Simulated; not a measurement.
## AlN (F-43m): energy less the reference against strain, fitted and tested on a withheld row

System: AlN (F-43m), 1 N and 1 Al in the cell. From the study “AlN (F-43m) under uniaxial strain along [110]”.

Method: DFT LDA, scalar-relativistic, plane waves, PAW; PAW set soft_1. Settings shared by all rows: cutoff 420 eV. The PAW files were made for PBE; the program adapts parts of them to the functional of the run, but their partial waves stay those of PBE, an approximation that was not tested in this session. Only the zone centre was solved, so an instability at another wavevector cannot show here.

Stress is positive in compression; energies are extrapolated to zero smearing, and E0 is that at rest; the edges not held and the atoms are relaxed in each cell.

Results; the value marked ? is withheld:

```
strain (%)  energy less the reference (meV/atom)
        -4                                 18.13
        -3                                  9.95
        -2                                  4.32
        -1                                     ?
         0                                  0.00
         1                                  1.00
         2                                  3.91
         3                                  8.60
         4                                 14.91
```

Fit the rows given and predict the energy less the reference at strain = -1 %.

**Law.** Counted from rest, the energy starts with the square of the strain, and a cubic term holds the first anharmonic part. In symbols, E = c2 x² + c3 x³, x in %, with energy less the reference in meV/atom.

**Fit.** Least squares on 7 rows gives c2 = 1.0319 and c3 = -0.02514.

```
strain (%)  computed     fit  computed − fit
        -4     18.13  18.119           0.011
        -3      9.95   9.966          -0.016
        -2      4.32   4.329          -0.009
         1      1.00   1.007          -0.007
         2      3.91   3.926          -0.016
         3      8.60   8.608          -0.008
         4     14.91  14.901           0.009
```

The cubic term is negative, so stretching costs less than compression of the same size.

**Prediction.** At strain = -1 % the law predicts 1.057 meV/atom. The computed value is 1.05 meV/atom, within one unit of its last digit of the prediction. The row lies between fitted rows, so this is an interpolation. The miss is of the size of the rounding of the printed values.

Wall times in the study that this comes from, which may hold more runs than are used here (LDA, AlN, 2 atoms, cutoff 420 eV), all on 4 threads of Arm Neoverse V2, shared host:

| run | k-mesh | runs | wall time |
| --- | --- | --- | --- |
| cell relaxation | 10×10×10 | 1 | 1.2 s |
| cell relaxation | 12×12×12 | 9 | 1.5 to 9.4 s each |
| DFPT phonons | 12×12×12 | 9 | 4.6 to 6.6 s each |

[Logs are printed without paths, hosts, clocks, repeated set-up lines and the standing remarks that a program may print on its own settings, such as how far it seeks lower states.]

[Hosts, paths, dates, database ids (printed as entryN), source tags and the programs' standing remarks are cut or masked in the printed files.]
